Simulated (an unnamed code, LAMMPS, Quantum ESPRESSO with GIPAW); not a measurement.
# Si6B8CaO25: from melt to NMR spectrum, part 4 of 4

LAMMPS, the unnamed code and Quantum ESPRESSO with GIPAW; PBE.

So far. Step 3 (Field gradients): The largest coupling is 7.6 MHz, on O19 (bridging B-O-B).

### Step 7. A bad input

Level of this step: DFT, PBE, plane-wave PAW (pslibrary 1.0.0 recipes), scalar-relativistic, GIPAW shieldings (Quantum ESPRESSO with GIPAW).

Contents of scf.in:

```
&control
  calculation = 'scf'
  prefix = 'x'
  outdir = './tmp/'
  pseudo_dir = './'
/
&system
  ibrav = 0
  nat = 40
  ntyp = 4
  ecutwfc = 20
  ecutrho = 240
  nbnd = 104
  nosym = .true.
/
&electrons
  conv_thr = 1.0d-09
  mixing_beta = 0.7
  electron_maxstep = 100
/
ATOMIC_SPECIES
  Si 28.085 Si.pbe-n-kjpaw_psl.1.0.0-gipaw.UPF
  B 10.810 B.pbe-n-kjpaw_psl.1.0.0-gipaw.UPF
  Ca 40.078 Ca.pbe-spn-kjpaw_psl.1.0.0-gipaw.UPF
  O 15.999 O.pbe-n-kjpaw_psl.1.0.0-gipaw.UPF
CELL_PARAMETERS angstrom
  7.92029927 0.14469365 -0.45498954
  0.14469365 7.32304541 0.06455351
  -0.45498954 0.06455351 8.64446228
ATOMIC_POSITIONS crystal
  Si 0.32800265 0.14882894 0.11361311
  Si 0.78809964 0.76037143 0.56644249
[... 32 atom lines left out ...]
  O 0.85816514 0.58023240 0.49583635
  O 0.41166353 0.59098110 0.99117903
  O 0.80457728 0.09204070 0.24506188
  O 0.06747837 0.83983752 0.94775328
  O 0.27243408 -0.01885724 0.52035783
  O 0.92612218 0.37472408 0.82320801
K_POINTS crystal
  1
  0.25 0.25 0.25 1
```

Contents of nmr.in:

```
&inputgipaw
  job = 'nmr'
  prefix = 'x'
  tmp_dir = './tmp/'
  restart_mode = 'from_scratch'
  verbosity = 'low'
  q_gipaw = 0.01
  spline_ps = .true.
  conv_threshold = 1.0d-12
  use_nmr_macroscopic_shape = .false.
  pawproj(1) = .true.
  pawproj(2) = .true.
  pawproj(3) = .true.
  pawproj(4) = .true.
/
```

Run with:

```bash
$ mpirun -np 4 gipaw.x -in nmr.in > nmr.out
```

The log of the run:

```text
[banner, memory and clock lines left out]
[a note of our patched build left out]

     Parallelizing q-star over 1 images

     IMPORTANT: XC functional enforced from input :
     Exchange-correlation= PBE
                           (   1   4   3   4   0   0   0)
     Any further DFT definition will be discarded
     Please, verify this is what you really want

     Check: negative core charge=   -0.000012

     negative rho (up, down):  2.202E-03 0.000E+00
[...]
projs nearly linearly dependent: l=0  n1,n2= 1, 2  s=  0.99170024
[...]
alpha_pv=     79.6503 eV

     spline_ps is .false., expect some extrapolation errors

     q-space interpolation up to    24.00 Rydberg

     GIPAW job: nmr
     NMR macroscopic correction: no
[...]
Computing the magnetic susceptibility     isolve=0    ethr=  0.1000E-11
     Starting from scratch
     k-point #    1 of     1      pool #  1

     End of magnetic susceptibility calculation

     f-sum rule (1st term):
          -192.8756          0.4381          0.3084
             0.4427       -192.7767          0.2553
             0.2994          0.2687       -192.4871

     f-sum rule (2nd term):
            -3.1947         -0.0224         -0.0185
            -0.0233         -3.1998          0.0057
            -0.0196          0.0064         -3.2324

     f-sum rule (should be  -213.5327):
          -196.0703          0.4157          0.2899
             0.4194       -195.9765          0.2610
             0.2798          0.2751       -195.7195

[... susceptibilities left out ...]
     Contributions to the NMR chemical shifts: -------------------------------

     Macroscopic shape contribution in ppm:                    0.00
             0.0000          0.0000          0.0000
             0.0000          0.0000          0.0000
             0.0000          0.0000          0.0000

     Core contribution in ppm:

     Atom  1  Si  pos: (  0.323608  0.144262  0.106179)  core sigma:         837.79
     Atom  2  Si  pos: (  0.768057  0.720739  0.578108)  core sigma:         837.79
[...]
Atom  7  B   pos: (  0.879809  0.074754  0.367677)  core sigma:         165.26
     Atom  8  B   pos: (  0.131348  0.119762  0.581804)  core sigma:         165.26
[...]
Atom 15  Ca  pos: ( -0.049722  0.443585  0.328212)  core sigma:        1265.05
     Atom 16  O   pos: (  0.017376  0.165908  0.452217)  core sigma:         271.07
     Atom 17  O   pos: (  0.515447  0.112526  0.038446)  core sigma:         271.07
[...]
Bare contribution in ppm:

     Atom  1  Si  pos: (  0.323608  0.144262  0.106179)  bare sigma:         -29.45
[...]
Atom  2  Si  pos: (  0.768057  0.720739  0.578108)  bare sigma:         -28.43
[...]
Atom 23  O   pos: (  0.809505  0.736749  0.780672)  Total sigma:         331.78
[...]
O      23    anisotropy:    -48.86    eta:    0.8297
[...]
Atom 24  O   pos: (  0.181847  0.512118  0.830852)  Total sigma:         328.47
[...]
O      24    anisotropy:    -43.22    eta:    0.7179
[...]
Atom 25  O   pos: (  0.504277  0.111701  0.718209)  Total sigma:         323.33
[...]
O      25    anisotropy:    -36.93    eta:    0.3654
[...]
Atom 26  O   pos: (  0.655588  0.733786  0.143671)  Total sigma:         347.50
[...]
O      26    anisotropy:     34.15    eta:    0.4805
[...]
Atom 27  O   pos: (  0.132134  0.206448  0.729153)  Total sigma:         324.87
[...]
O      27    anisotropy:    -50.48    eta:    0.2614
[...]
Atom 28  O   pos: (  0.157633  0.256975  1.057885)  Total sigma:         356.55
[...]
O      28    anisotropy:     48.31    eta:    0.5501
[...]
Atom 29  O   pos: (  0.755315  0.927674  1.002698)  Total sigma:         330.93
[...]
O      29    anisotropy:    -50.37    eta:    0.8118
[...]
Atom 30  O   pos: (  0.859571  0.891943  0.501197)  Total sigma:         322.21
[...]
O      30    anisotropy:    -53.24    eta:    0.1627
[...]
Atom 31  O   pos: (  0.254128  0.892704  0.166630)  Total sigma:         337.04
[...]
O      31    anisotropy:    -19.10    eta:    0.4722
[...]
Atom 32  O   pos: (  0.589030  0.384653  0.797085)  Total sigma:         324.60
[...]
O      32    anisotropy:    -32.31    eta:    0.6277
[...]
Atom 33  O   pos: (  0.371996  0.750101  0.830796)  Total sigma:         327.88
[...]
O      33    anisotropy:    -51.69    eta:    0.4109
[...]
Atom 34  O   pos: (  0.585258  0.433849  0.244847)  Total sigma:         327.53
[...]
O      34    anisotropy:     38.01    eta:    0.9938
[...]
Atom 35  O   pos: (  0.838759  0.555189  0.495702)  Total sigma:         337.09
[...]
O      35    anisotropy:     95.02    eta:    0.3537
[...]
Atom 36  O   pos: (  0.364858  0.560997  1.061046)  Total sigma:         332.50
[...]
O      36    anisotropy:    -47.61    eta:    0.6517
[...]
Atom 37  O   pos: (  0.790746  0.101612  0.221596)  Total sigma:         335.54
[...]
O      37    anisotropy:    -39.19    eta:    0.5571
[...]
Atom 38  O   pos: (  0.028325  0.784041  1.035497)  Total sigma:         307.19
[...]
O      38    anisotropy:    -51.42    eta:    0.5382
[...]
Atom 39  O   pos: (  0.241758 -0.008202  0.551130)  Total sigma:         321.91
[...]
O      39    anisotropy:    -41.68    eta:    0.1795
[...]
Atom 40  O   pos: (  0.884073  0.369425  0.846790)  Total sigma:         325.15
[...]
O      40    anisotropy:    -49.50    eta:    0.6544
[...]
```

The run ends without an error, but the fault (a cutoff far too low) moves σ_iso of O18 by +236.9 ppm. Its numbers are not to be used.

### Step 8. Beside measured glasses

The compositions differ from the model's, so these are comparisons of like units and no test of the model as a whole.

```
nucleus  unit  quantity  model, mean  atoms  measured                                      in                                                                                                                                                                              source
    11B  B[3]     δ_iso     10.2 ppm      8  17.4 ppm  0.124Na2O–0.124CaO–0.501B2O3–0.251SiO2  “Improved Magnetization Transfers among Quadrupolar Nuclei in Two-Dimensional Homonuclear Correlation NMR Experiments Applied to Inorganic Network Structures” (2020; pmc:7024165)
    11B  B[3]       P_Q     2.38 MHz      8  2.66 MHz  0.124Na2O–0.124CaO–0.501B2O3–0.251SiO2  “Improved Magnetization Transfers among Quadrupolar Nuclei in Two-Dimensional Homonuclear Correlation NMR Experiments Applied to Inorganic Network Structures” (2020; pmc:7024165)
```

### Step 9. Results

```yaml
non_bridging_anions_per_network_cation: 0.14
share_of_four_coordinate_boron: 0 of 8
29si_in_q3: 1 atom, mean δ_iso -107.3 ppm
29si_in_q4: 5 atoms, mean δ_iso -107.5 ppm
11b_b_with_3_neighbours: 8 atoms, mean δ_iso 10.2 ppm, mean P_Q 2.38 MHz
17o_non_bridging_b_o: 1 atom, mean σ_iso 69.9 ppm, mean P_Q 4.62 MHz
17o_non_bridging_si_o: 1 atom, mean σ_iso 122.5 ppm, mean P_Q 3.49 MHz
17o_bridging_b_o_b: 4 atoms, mean σ_iso 148.1 ppm, mean P_Q 6.98 MHz
17o_bridging_b_o_si: 15 atoms, mean σ_iso 177.2 ppm, mean P_Q 6.79 MHz
17o_bridging_si_o_si: 4 atoms, mean σ_iso 208.8 ppm, mean P_Q 6.26 MHz
43ca_ca_with_5_neighbours: 1 atom, mean σ_iso 1108 ppm, mean P_Q 6.84 MHz
```

What this shows: The 40 atoms fall into 9 classes of surroundings; 29Si covers δ_iso -119.1 to -101.8 ppm over Q3 and Q4. The mean 29Si shift doesn't fall clearly at every step from Q3 to Q4 here (-0.2 ppm per bridge), as the usual order would have it; the next neighbours differ from site to site, which moves the shift too. Non-bridging oxygens have smaller couplings than bridging ones (mean P_Q 4.1 against 6.7 MHz), as their bonds to the modifiers are more ionic. Over the 5 sites of class Q4, δ_iso falls with the mean bridging angle, by 0.96 ppm for each degree (correlation -0.98; few points, so a rough guide). Over the 8 sites of class B[3], δ_iso falls with the mean bridging angle, by 0.30 ppm for each degree (correlation -0.91; few points, so a rough guide). The cell shrank by 8.3 % in volume. The model's mean 11B shift in B[3] lies 7.2 ppm from the measured value. The shares of structural units belong to this one small cell, cooled at 10 K/ps, and are not those of a real glass; strain and the lack of motion tend to raise C_Q of tetrahedral and modifier sites. In tests on four oxide crystals this set-up gave field gradients 4 to 9 % above those of a second PAW code at oxygen, and 6 % below at Al in corundum. Semilocal functionals place the empty d states of Ca too low, which deshields neighbouring O and F too much. The response used a single k-point, (¼, ¼, ¼). In tests on three oxide cells of about 25 atoms that left errors of 1 to 3.5 ppm on Si and Al, under 1 ppm on B, Li and H and 5 to 12 ppm on O (r.m.s., against a shifted 2×2×2 mesh); other nuclei were not tested. Spans missed by up to 10 ppm on Si and Al and by tens of ppm on O, so none are given for anions.

[Banner, clock, file and message-heading lines were taken out of the pw.x and gipaw.x logs.]

[Logs are printed without paths, hosts, clocks, repeated set-up lines and the standing remarks that a program may print on its own settings, such as how far it seeks lower states.]

[Hosts, paths, dates, database ids (printed as entryN), source tags and the programs' standing remarks are cut or masked in the printed files.]

[Where a shifted k mesh is named, it is that of the shielding runs; field gradients and relaxations by the unnamed code can have run on the unshifted mesh.]

[This study's Quantum ESPRESSO runs used a patched development version (8.0dev).]
